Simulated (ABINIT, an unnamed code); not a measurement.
# Ca2H6Ru (Fm-3m): G0W0 with ABINIT, start to end, part 2 of 3

Aim: the G0W0 gap of Ca2H6Ru (Fm-3m) on LDA, step by step.

ABINIT 10.8.3; LDA and many-body steps on it, plane waves. Known limits of the many-body steps: not at the basis limit; no spin polarisation; d states lean on the start; no spin-orbit coupling; coarse k mesh.

So far. Step 2 (Ground state): The gap is indirect, with the least direct gap 0.006 eV higher.

## Step 3: Bands along the symmetry lines

Level of this step: DFT, LDA, plane waves, norm-conserving pseudopotentials (ABINIT).

Levels along a band path, at the cheap level, show where the edges lie and whether the meshes to come will hold them.

The input, run.abi:

```
acell 3*1.0 Angstrom
rprim 
  -0.000000000000 3.596686060000 3.596686060000
  3.596686060000 -0.000000000000 3.596686060000
  3.596686060000 3.596686060000 -0.000000000000
ntypat 3
znucl 20 1 44
natom 9
typat 1 1 2 2 2 2 2 2 3
xred 
  0.750000000000 0.750000000000 0.750000000000
  0.250000000000 0.250000000000 0.250000000000
  0.762900690000 0.762900690000 0.237099310000
  0.237099310000 0.762900690000 0.237099310000
  0.762900690000 0.237099310000 0.237099310000
  0.237099310000 0.237099310000 0.762900690000
  0.762900690000 0.237099310000 0.762900690000
  0.237099310000 0.762900690000 0.762900690000
  0.000000000000 0.000000000000 0.000000000000
pp_dirpath "pseudos"
pseudos "Ca.upf, H.upf, Ru.upf"
ecut 40
iscf -2
irdden 1
kptopt 0
nkpt 26
kpt 
  0.00000000 0.00000000 0.00000000
  0.12500000 0.00000000 0.12500000
  0.25000000 0.00000000 0.25000000
  0.37500000 0.00000000 0.37500000
  0.50000000 0.00000000 0.50000000
  0.53125000 0.06250000 0.53125000
  0.56250000 0.12500000 0.56250000
  0.59375000 0.18750000 0.59375000
  0.62500000 0.25000000 0.62500000
  0.37500000 0.37500000 0.75000000
  0.28125000 0.28125000 0.56250000
  0.18750000 0.18750000 0.37500000
  0.09375000 0.09375000 0.18750000
  0.00000000 0.00000000 0.00000000
  0.12500000 0.12500000 0.12500000
  0.25000000 0.25000000 0.25000000
  0.37500000 0.37500000 0.37500000
  0.50000000 0.50000000 0.50000000
  0.50000000 0.43750000 0.56250000
  0.50000000 0.37500000 0.62500000
  0.50000000 0.31250000 0.68750000
  0.50000000 0.25000000 0.75000000
  0.50000000 0.18750000 0.68750000
  0.50000000 0.12500000 0.62500000
  0.50000000 0.06250000 0.56250000
  0.50000000 0.00000000 0.50000000
istwfk *1
nband 28
nbdbuf 2
tolwfr 1e-08
nstep 40
prtwf 0
prtvol 0
indata_prefix "in"
outdata_prefix "out"
tmpdata_prefix "tmp"
```

Run with:

```sh
$ OMP_NUM_THREADS=1 mpirun -n 4 abinit run.abi > log
```

Numbers of over 12 decimals in the logs are rounded to 6 here.

The log of the run:

```text
.Version 10.8.3 of ABINIT. v10.8.2 released Aug 2026.

 Symmetries : space group Fm -3 m (#225); Bravais cF (face-center cubic)
[... echo of the input left out ...]
== DATASET  1 ==================================================================
-   mpi_nproc: 4, omp_nthreads: 1 (-1 if OMP is not activated)

--- !DatasetInfo
iteration_state: {dtset: 1, }
dimensions: {natom: 9, nkpt: 26, mband: 28, nsppol: 1, nspinor: 1, nspden: 1, mpw: 7640, }
cutoff_energies: {ecut:  40.0, pawecutdg:  -1.0, }
electrons: {nelect:   4.20000000E+01, charge:   0.00000000E+00, occopt:   1.00000000E+00, tsmear:   1.00000000E-02, }

 Real(R)+Recip(G) space primitive vectors, cartesian coordinates (Bohr,Bohr^-1):
 R(1)=  0.0000000  6.7967516  6.7967516  G(1)= -0.0735646  0.0735646  0.0735646
 R(2)=  6.7967516  0.0000000  6.7967516  G(2)=  0.0735646 -0.0735646  0.0735646
 R(3)=  6.7967516  6.7967516  0.0000000  G(3)=  0.0735646  0.0735646 -0.0735646
 Unit cell volume ucvol=  6.2796320E+02 bohr^3
 Angles (23,13,12)=  6.00000000E+01  6.00000000E+01  6.00000000E+01 degrees

 getcut: wavevector=  0.0000  0.0000  0.0000  ngfft=  60  60  60
         ecut(hartree)=     40.000   => boxcut(ratio)=   2.19250

--- Pseudopotential description ------------------------------------------------
- Ca Generated using ONCVPSP code by D. R. Hamann
- 20.00000  10.00000  180309                  znucl, zion, pspdat
12 -1012 2 -1 1724                            pspcod,pspxc,lmax,lloc,mmax
     nproj     2     2     2
  pspatm : epsatm=   12.51424511
         --- l  ekb(1:nproj) -->
             0   10.026170    0.975458
             1    2.942990    0.445396
             2   -3.490458   -1.115963
 pspatm: atomic psp has been read  and splines computed

- H Generated using ONCVPSP code by D. R. Hamann
-  1.00000   1.00000  180309                  znucl, zion, pspdat
12 -1012 1 -1 1180                            pspcod,pspxc,lmax,lloc,mmax
     nproj     2     1     0
  pspatm : epsatm=    0.35439867
         --- l  ekb(1:nproj) -->
[...]
1   -0.275071
 pspatm: atomic psp has been read  and splines computed

- Ru Generated using ONCVPSP code by D. R. Hamann
- 44.00000  16.00000  180309                  znucl, zion, pspdat
12 -1012 2 -1 1548                            pspcod,pspxc,lmax,lloc,mmax
     nproj     2     2     2
  pspatm : epsatm=   20.30498890
         --- l  ekb(1:nproj) -->
[...]
pspatm: atomic psp has been read  and splines computed

--------------------------------------------------------------------------------

================================================================================
 prteigrs : about to open file out_EIG
 Non-SCF case, kpt    1 (  0.00000  0.00000  0.00000), residuals and eigenvalues=
  6.87E-09  1.89E-09  4.77E-09  6.33E-09  4.83E-09  7.76E-09  2.12E-09  3.75E-09
[...]
Non-SCF case, kpt   26 (  0.50000  0.00000  0.50000), residuals and eigenvalues=
[...]
-1.1163E-02  7.3400E-03  3.9699E-02  5.0221E-02  1.0442E-01  1.0442E-01
  1.3250E-01  1.5786E-01  1.5786E-01  2.4236E-01  2.8966E-01  3.2010E-01
[...]
--- !ResultsGS
iteration_state: {dtset: 1, }
comment   : Summary of ground state results
lattice_vectors:
- [ -0.0000000,   6.7967516,   6.7967516, ]
- [  6.7967516,  -0.0000000,   6.7967516, ]
- [  6.7967516,   6.7967516,  -0.0000000, ]
lattice_lengths: [   9.61206,    9.61206,    9.61206, ]
lattice_angles: [ 60.000,  60.000,  60.000, ] # degrees, (23, 13, 12)
lattice_volume:   6.2796320E+02
convergence: {deltae:  0.000E+00, res2:  0.000E+00, residm:  9.972E-09, diffor:  0.000E+00, }
etotal    :  -1.82149999E+02
entropy   :   0.00000000E+00
fermie    :   1.58071027E-01
cartesian_stress_tensor: null
pressure_GPa: null
xred      :
- [  7.5000E-01,   7.5000E-01,   7.5000E-01, Ca]
- [  2.5000E-01,   2.5000E-01,   2.5000E-01, Ca]
- [  7.6290E-01,   7.6290E-01,   2.3710E-01,  H]
- [  2.3710E-01,   7.6290E-01,   2.3710E-01,  H]
- [  7.6290E-01,   2.3710E-01,   2.3710E-01,  H]
- [  2.3710E-01,   2.3710E-01,   7.6290E-01,  H]
- [  7.6290E-01,   2.3710E-01,   7.6290E-01,  H]
- [  2.3710E-01,   7.6290E-01,   7.6290E-01,  H]
- [  0.0000E+00,   0.0000E+00,   0.0000E+00, Ru]
cartesian_forces: null
force_length_stats: {min: null, max: null, mean: null, }

 Integrated electronic density in atomic spheres:
 ------------------------------------------------
 Atom  Sphere_radius  Integrated_density
[...]
================================================================================

 ----iterations are completed or convergence reached----

 Mean square residual over all n,k,spin=   62.504E-10; max=  99.715E-10
 reduced coordinates (array xred) for    9 atoms
[...]
0.237099310000      0.762900690000      0.762900690000
       0.000000000000      0.000000000000      0.000000000000

 cartesian coordinates (angstrom) at end:
[...]
length scales=  1.889726125908  1.889726125908  1.889726125908 bohr
              =  1.000000000000  1.000000000000  1.000000000000 angstroms
 prteigrs : about to open file out_EIG
 Eigenvalues (hartree) for nkpt=  26  k points:
 kpt#   1, nband= 28, wtk=  1.00000, kpt=  0.0000  0.0000  0.0000 (reduced coord)
[...]
kpt#   2, nband= 28, wtk=  1.00000, kpt=  0.1250  0.0000  0.1250 (reduced coord)
[...]
kpt#   3, nband= 28, wtk=  1.00000, kpt=  0.2500  0.0000  0.2500 (reduced coord)
[...]
kpt#  25, nband= 28, wtk=  1.00000, kpt=  0.5000  0.0625  0.5625 (reduced coord)
[...]
0.33195    0.33866    0.38012    0.38161
 kpt#  26, nband= 28, wtk=  1.00000, kpt=  0.5000  0.0000  0.5000 (reduced coord)
[...]
-0.57973   -0.57261   -0.57261   -0.57188   -0.01116    0.00734    0.03970    0.05022
   0.10442    0.10442    0.13250    0.15786    0.15786    0.24236    0.28966    0.32010
   0.33477    0.33477    0.38222    0.38243

== END DATASET(S) ==============================================================
================================================================================

 -outvars: echo values of variables after computation  --------
            nband          28
             nkpt          26
          spgroup         225
 [... the other variables as echoed above ...]

 Calculation completed.
```

This step gave:

```yaml
gap: 2.292 eV
k_of_the_valence_top: 0.5, 0.25, 0.75
k_of_the_conduction_bottom: 0.5, 0, 0.5
least_direct_gap: 2.299 eV
```

The gap is 2.292 eV, −0.002 eV from the run before at this level.

The electronic bands at the labelled points (eV, zero at the top of the highest filled band):

| point | band 18 | band 19 | band 20 | band 21 | band 22 | band 23 | band 24 | band 25 |
| --- | --- | --- | --- | --- | --- | --- | --- | --- |
| Γ | -1.80 | -0.13 | -0.13 | -0.13 | 4.06 | 4.06 | 5.80 | 6.61 |
| halfway | -1.63 | -0.40 | -0.07 | -0.07 | 3.32 | 3.85 | 5.20 | 5.47 |
| X | -1.46 | -0.70 | -0.01 | -0.01 | 2.29 | 3.58 | 4.41 | 4.81 |
| halfway | -1.37 | -0.55 | -0.02 | -0.01 | 2.42 | 3.66 | 4.31 | 4.66 |
| U | -1.16 | -0.35 | -0.05 | -0.02 | 2.69 | 3.91 | 4.27 | 4.34 |
| jump to K | -1.16 | -0.35 | -0.05 | -0.02 | 2.69 | 3.91 | 4.27 | 4.34 |
| halfway | -1.18 | -0.23 | -0.13 | -0.10 | 3.71 | 3.88 | 4.85 | 5.34 |
| Γ | -1.80 | -0.13 | -0.13 | -0.13 | 4.06 | 4.06 | 5.80 | 6.61 |
| halfway | -1.41 | -0.23 | -0.12 | -0.12 | 3.95 | 3.95 | 5.26 | 5.70 |
| L | -1.00 | -0.29 | -0.11 | -0.11 | 3.94 | 3.94 | 4.17 | 4.80 |
| halfway | -1.08 | -0.16 | -0.15 | -0.06 | 3.11 | 3.99 | 4.37 | 4.43 |
| W | -1.39 | -0.16 | -0.16 | 0.00 | 2.87 | 4.05 | 4.05 | 4.18 |
| halfway | -1.42 | -0.43 | -0.04 | 0.00 | 2.54 | 3.74 | 4.25 | 4.53 |
| X | -1.46 | -0.70 | -0.01 | -0.01 | 2.29 | 3.58 | 4.41 | 4.81 |

## Step 4: Empty states on the mesh, 2×2×2 mesh, 72 bands

The sums over transitions need many empty states on a uniform mesh; this step solves for them.

The input, run.abi:

```
acell 3*1.0 Angstrom
rprim 
  -0.000000000000 3.596686060000 3.596686060000
  3.596686060000 -0.000000000000 3.596686060000
  3.596686060000 3.596686060000 -0.000000000000
ntypat 3
znucl 20 1 44
natom 9
typat 1 1 2 2 2 2 2 2 3
xred 
  0.750000000000 0.750000000000 0.750000000000
  0.250000000000 0.250000000000 0.250000000000
  0.762900690000 0.762900690000 0.237099310000
  0.237099310000 0.762900690000 0.237099310000
  0.762900690000 0.237099310000 0.237099310000
  0.237099310000 0.237099310000 0.762900690000
  0.762900690000 0.237099310000 0.762900690000
  0.237099310000 0.762900690000 0.762900690000
  0.000000000000 0.000000000000 0.000000000000
pp_dirpath "pseudos"
pseudos "Ca.upf, H.upf, Ru.upf"
ecut 40
ngkpt 2 2 2
nshiftk 1
shiftk 0 0 0
kptopt 1
chksymbreak 0
iscf -2
irdden 1
istwfk *1
nband 72
nbdbuf 6
tolwfr 1e-09
nstep 60
prtvol 0
indata_prefix "in"
outdata_prefix "out"
tmpdata_prefix "tmp"
```

The log of the run:

```text
.Version 10.8.3 of ABINIT. v10.8.2 released Aug 2026.

 Symmetries : space group Fm -3 m (#225); Bravais cF (face-center cubic)
[... echo of the input left out ...]
== DATASET  1 ==================================================================
-   mpi_nproc: 4, omp_nthreads: 1 (-1 if OMP is not activated)
-    --> not optimal distribution: autoparal keyword recommended in input file <--

--- !DatasetInfo
iteration_state: {dtset: 1, }
dimensions: {natom: 9, nkpt: 3, mband: 72, nsppol: 1, nspinor: 1, nspden: 1, mpw: 7640, }
cutoff_energies: {ecut:  40.0, pawecutdg:  -1.0, }
electrons: {nelect:   4.20000000E+01, charge:   0.00000000E+00, occopt:   1.00000000E+00, tsmear:   1.00000000E-02, }

 Real(R)+Recip(G) space primitive vectors, cartesian coordinates (Bohr,Bohr^-1):
 R(1)=  0.0000000  6.7967516  6.7967516  G(1)= -0.0735646  0.0735646  0.0735646
 R(2)=  6.7967516  0.0000000  6.7967516  G(2)=  0.0735646 -0.0735646  0.0735646
 R(3)=  6.7967516  6.7967516  0.0000000  G(3)=  0.0735646  0.0735646 -0.0735646
 Unit cell volume ucvol=  6.2796320E+02 bohr^3
 Angles (23,13,12)=  6.00000000E+01  6.00000000E+01  6.00000000E+01 degrees

 getcut: wavevector=  0.0000  0.0000  0.0000  ngfft=  60  60  60
         ecut(hartree)=     40.000   => boxcut(ratio)=   2.19250

--- Pseudopotential description ------------------------------------------------
- Ca Generated using ONCVPSP code by D. R. Hamann
- 20.00000  10.00000  180309                  znucl, zion, pspdat
12 -1012 2 -1 1724                            pspcod,pspxc,lmax,lloc,mmax
     nproj     2     2     2
  pspatm : epsatm=   12.51424511
         --- l  ekb(1:nproj) -->
             0   10.026170    0.975458
             1    2.942990    0.445396
             2   -3.490458   -1.115963
 pspatm: atomic psp has been read  and splines computed

- H Generated using ONCVPSP code by D. R. Hamann
-  1.00000   1.00000  180309                  znucl, zion, pspdat
12 -1012 1 -1 1180                            pspcod,pspxc,lmax,lloc,mmax
     nproj     2     1     0
  pspatm : epsatm=    0.35439867
         --- l  ekb(1:nproj) -->
[...]
1   -0.275071
 pspatm: atomic psp has been read  and splines computed

- Ru Generated using ONCVPSP code by D. R. Hamann
- 44.00000  16.00000  180309                  znucl, zion, pspdat
12 -1012 2 -1 1548                            pspcod,pspxc,lmax,lloc,mmax
     nproj     2     2     2
  pspatm : epsatm=   20.30498890
         --- l  ekb(1:nproj) -->
[...]
pspatm: atomic psp has been read  and splines computed

--------------------------------------------------------------------------------

================================================================================
 prteigrs : about to open file out_EIG
 Non-SCF case, kpt    1 (  0.00000  0.00000  0.00000), residuals and eigenvalues=
[...]
2.46E-10  2.53E-10  2.32E-10  4.02E-10  6.50E-10  4.18E-10  7.65E-10  1.39E-10
[...]
-2.4299E+00 -1.3318E+00 -1.3318E+00 -1.3318E+00 -1.2649E+00 -1.2632E+00
 -5.7876E-01 -5.7876E-01 -5.7876E-01 -5.7318E-01 -5.7318E-01 -5.7318E-01
 -7.5072E-02  2.5898E-02  2.5898E-02  9.1845E-02  9.1845E-02  9.1845E-02
[...]
1.1026E+00  1.1026E+00  1.1026E+00  1.1083E+00  1.1204E+00  1.1204E+00
  1.1204E+00  1.2337E+00  1.2337E+00  1.3030E+00  1.3031E+00  1.3039E+00
 prteigrs : prtvol=0 or 1, do not print more k-points.

--- !ResultsGS
iteration_state: {dtset: 1, }
comment   : Summary of ground state results
lattice_vectors:
- [ -0.0000000,   6.7967516,   6.7967516, ]
- [  6.7967516,  -0.0000000,   6.7967516, ]
- [  6.7967516,   6.7967516,  -0.0000000, ]
lattice_lengths: [   9.61206,    9.61206,    9.61206, ]
lattice_angles: [ 60.000,  60.000,  60.000, ] # degrees, (23, 13, 12)
lattice_volume:   6.2796320E+02
convergence: {deltae:  0.000E+00, res2:  0.000E+00, residm:  9.927E-10, diffor:  0.000E+00, }
etotal    :  -1.82149999E+02
entropy   :   0.00000000E+00
fermie    :   1.58071027E-01
cartesian_stress_tensor: null
pressure_GPa: null
xred      :
- [  7.5000E-01,   7.5000E-01,   7.5000E-01, Ca]
- [  2.5000E-01,   2.5000E-01,   2.5000E-01, Ca]
- [  7.6290E-01,   7.6290E-01,   2.3710E-01,  H]
- [  2.3710E-01,   7.6290E-01,   2.3710E-01,  H]
- [  7.6290E-01,   2.3710E-01,   2.3710E-01,  H]
- [  2.3710E-01,   2.3710E-01,   7.6290E-01,  H]
- [  7.6290E-01,   2.3710E-01,   7.6290E-01,  H]
- [  2.3710E-01,   7.6290E-01,   7.6290E-01,  H]
- [  0.0000E+00,   0.0000E+00,   0.0000E+00, Ru]
cartesian_forces: null
force_length_stats: {min: null, max: null, mean: null, }

 Integrated electronic density in atomic spheres:
 ------------------------------------------------
 Atom  Sphere_radius  Integrated_density
[...]
================================================================================

 ----iterations are completed or convergence reached----

 Mean square residual over all n,k,spin=   47.314E-11; max=  99.266E-11
 reduced coordinates (array xred) for    9 atoms
[...]
0.237099310000      0.762900690000      0.762900690000
       0.000000000000      0.000000000000      0.000000000000

 cartesian coordinates (angstrom) at end:
    1      5.395029     5.395029     5.395029
    2      1.798343     1.798343     1.798343
    3      3.596686     3.596686     5.487829
[...]
8      5.487829     3.596686     3.596686
    9      0.000000     0.000000     0.000000
 length scales=  1.889726125908  1.889726125908  1.889726125908 bohr
              =  1.000000000000  1.000000000000  1.000000000000 angstroms
 prteigrs : about to open file out_EIG
 Eigenvalues (hartree) for nkpt=   3  k points:
 kpt#   1, nband= 72, wtk=  0.12500, kpt=  0.0000  0.0000  0.0000 (reduced coord)
[...]
1.02725    1.05407    1.05407    1.05407    1.10261    1.10261    1.10261    1.10832
   1.12041    1.12041    1.12041    1.23369    1.23369    1.30300    1.30310    1.30387
 prteigrs : prtvol=0 or 1, do not print more k-points.

== END DATASET(S) ==============================================================
================================================================================

 -outvars: echo values of variables after computation  --------
            nband          72
             nkpt           3
          spgroup         225
 [... the other variables as echoed above ...]

 Calculation completed.
```

Numbers from this step:

- gap: 2.299 eV
- k of the valence top: 0.5, 0.5, 0
- k of the conduction bottom: 0.5, 0.5, 0
- least direct gap: 2.299 eV
- k points computed: 3
- lowest point of the top converged band, above the valence top: 26.19 eV

On this mesh the gap is 2.299 eV.

## Step 5: Screening, 2×2×2 mesh, 66 bands, screening to 98 eV

The RPA dielectric matrix is built and inverted for each q.

This step: RPA screening on LDA, plane waves, norm-conserving pseudopotentials.

run.abi, as its differences from that of step 4:

```diff
@@ -27,10 +27,11 @@
 chksymbreak 0
-iscf -2
-irdden 1
 istwfk *1
-nband 72
-nbdbuf 6
-tolwfr 1e-09
-nstep 60
-prtvol 0
+occopt 1
+irdwfk 1
+optdriver 3
+nband 66
+ecuteps 3.6
+inclvkb 2
+awtr 1
+symchi 1
 indata_prefix "in"
```

The log of the run:

```text
.Version 10.8.3 of ABINIT. v10.8.2 released Aug 2026.

 Symmetries : space group Fm -3 m (#225); Bravais cF (face-center cubic)
[... echo of the input left out ...]
== DATASET  1 ==================================================================
-   mpi_nproc: 4, omp_nthreads: 1 (-1 if OMP is not activated)

--- !DatasetInfo
iteration_state: {dtset: 1, }
dimensions: {natom: 9, nkpt: 3, mband: 66, nsppol: 1, nspinor: 1, nspden: 1, mpw: 7640, }
cutoff_energies: {ecut:  40.0, pawecutdg:  -1.0, }
electrons: {nelect:   4.20000000E+01, charge:   0.00000000E+00, occopt:   1.00000000E+00, tsmear:   1.00000000E-02, }

 SCREENING: Calculation of the susceptibility and dielectric matrices

 Based on a program developped by R.W. Godby, V. Olevano, G. Onida, and L. Reining.
 Incorporated in ABINIT by V. Olevano, G.-M. Rignanese, and M. Torrent.
.Using double precision arithmetic ; gwpc =  8

[... cell and pseudopotentials left out ...]
--------------------------------------------------------------------------------

 ==== K-mesh for the wavefunctions ====
 Number of points in the irreducible wedge :     3
[... list of points left out ...]
 Together with 48 symmetry operations and time-reversal symmetry
 yields     8 points in the full Brillouin Zone.

 ==== Q-mesh for the screening function ====
 Number of points in the irreducible wedge :     3
[... list of points left out ...]
 Together with 48 symmetry operations and time-reversal symmetry
 yields     8 points in the full Brillouin Zone.

 setmesh: FFT mesh size selected  =    36x   36x   36
          total number of points  =        46656

 vcoul_init : cutoff-mode = AUXILIARY_FUNCTION
 q-points for optical limit:   1
     1)      0.000010    0.000020    0.000030

- screening: taking advantage of time-reversal symmetry
- Maximum band index for partially occupied states nbvw = 21
- Remaining bands to be divided among processors   nbcw = 45
- Number of bands treated by each node ~11

 Number of electrons calculated from density =   42.0000; Expected =   42.0000
 average of density, n =  0.066883
 r_s =    1.5283
 omega_plasma =   24.9467 [eV]

 calculating chi0 at frequencies [eV] :
  1    0.000000E+00    0.000000E+00
  2    0.000000E+00    2.494670E+01

--------------------------------------------------------------------------------
  q-point number  1        q = ( 0.000000, 0.000000, 0.000000) [r.l.u.]
--------------------------------------------------------------------------------
[... chi0 elements left out ...]
 For q-point:  0.000010 0.000020 0.000030
  dielectric constant =   5.0948
  dielectric constant without local fields =   6.0896

  Average fulfillment of the sum rule on Im[epsilon] for q-point    1 :     44.45  [%]
[... wings left out ...]
  q-point number  2        q = ( 0.500000, 0.000000, 0.000000) [r.l.u.]
--------------------------------------------------------------------------------
[... chi0 elements left out ...]
  Average fulfillment of the sum rule on Im[epsilon] for q-point    2 :     53.36  [%]

 [... 1 further q-points ...]
```

Numbers from this step:

* ε∞ with local fields, on this mesh, along the program's q direction: 5.095
* the same without local fields: 6.090
* plasma frequency: 24.95 eV
* plane waves in the screening matrix: 181

Local fields lower ε∞ by 16 %. On a Γ-centred mesh this coarse the value itself is usually too large, while a short band sum pulls it down.

(Continued in part 3 of 3.)

[Paths, hosts, dates, memory and timing lines, banners, echoed tables and standing remarks are left out of the program output.]

[Logs are printed without paths, hosts, clocks, repeated set-up lines and the standing remarks that a program may print on its own settings, such as how far it seeks lower states.]

[Runs of the session that timed out or met a known fault of the program may be left out.]

[Hosts, paths, dates, database ids (printed as entryN), source tags and the programs' standing remarks are cut or masked in the printed files.]

[G0W0 gaps are taken among the corrected bands and points alone; a level outside them can change the order at an edge.]

[Where the unnamed code stands beside ABINIT at settings called matched, ABINIT's density can come from a denser mesh and the files from another edition; pairs whose starting gaps differed by over 0.03 eV were left out, so agreement reads better than it is.]
